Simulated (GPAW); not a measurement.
WS2 (Tungstenite), treated twice.

The database entry behind the starting cell differs from later determinations by our own check (an axis about 1.4 % long against later determinations), so it need not match the best structure at ambient conditions.

```cif
data_structure
_symmetry_space_group_name_H-M 'P 1'
_symmetry_Int_Tables_number 1
_cell_length_a 3.1800
_cell_length_b 3.1800
_cell_length_c 12.5000
_cell_angle_alpha 90.000
_cell_angle_beta 90.000
_cell_angle_gamma 120.000
_cell_volume 109.47
loop_
_atom_site_label
_atom_site_type_symbol
_atom_site_fract_x
_atom_site_fract_y
_atom_site_fract_z
_atom_site_occupancy
W1 W 0.33333 0.66667 0.25000 1
W2 W 0.66667 0.33333 0.75000 1
S3 S 0.33333 0.66667 0.62500 1
S4 S 0.66667 0.33333 0.12500 1
S5 S 0.33333 0.66667 0.87500 1
S6 S 0.66667 0.33333 0.37500 1
```

The cell and positions come from the Crystallography Open Database and are kept as given unless a step says otherwise. Spin-orbit coupling is left out unless a run names it.

The first (GPAW, G0W0 on LDA, PAW, 6×6×2 mesh, 248 bands, screening to 100 eV, Godby-Needs plasmon pole) moved the gap on the mesh from 0.97 eV to 1.39 eV.

Question: What gap does the second give (GPAW, G0W0 on LDA, PAW, 6×6×2 mesh, 248 bands, screening to 100 eV, multipole)?

1.38 eV, that is −0.01 eV from the first. These two treatments agree here; that need not hold for other pole counts or grids.

These stock PAW sets were not made for GW; the filled d or f shell of W lies in the frozen core, which bears on start and correction.

In the G0W0 run levels were corrected at 3 k points alone, so a gap called «on the mesh» is the least over those, and an edge elsewhere would be missed.

Wall times in the study that this comes from, which may hold more runs than are used here (GPAW, LDA, WS2, 6 atoms, k-mesh 6×6×2, cutoff 450 eV), all on 4 MPI ranks of Arm Neoverse V1, shared host:

| run | bands | screening cutoff | frequencies | wall time |
| --- | --- | --- | --- | --- |
| states at fixed density | 258 | – | – | 57 s |
| G0W0 | 248 | 100 eV | plasmon pole | 5.2 min |
| G0W0 | 248 | 100 eV | – | 9.3 min |

Each time is that of one step. Some steps read the files of earlier runs, which need not all be listed here.

[Paths, hosts, dates, memory and timing lines, banners, echoed tables and standing remarks are left out of the program output.]

[Logs are printed without paths, hosts, clocks, repeated set-up lines and the standing remarks that a program may print on its own settings, such as how far it seeks lower states.]

[Runs of the session that timed out or met a known fault of the program may be left out.]

[Hosts, paths, dates, database ids (printed as entryN), source tags and the programs' standing remarks are cut or masked in the printed files.]
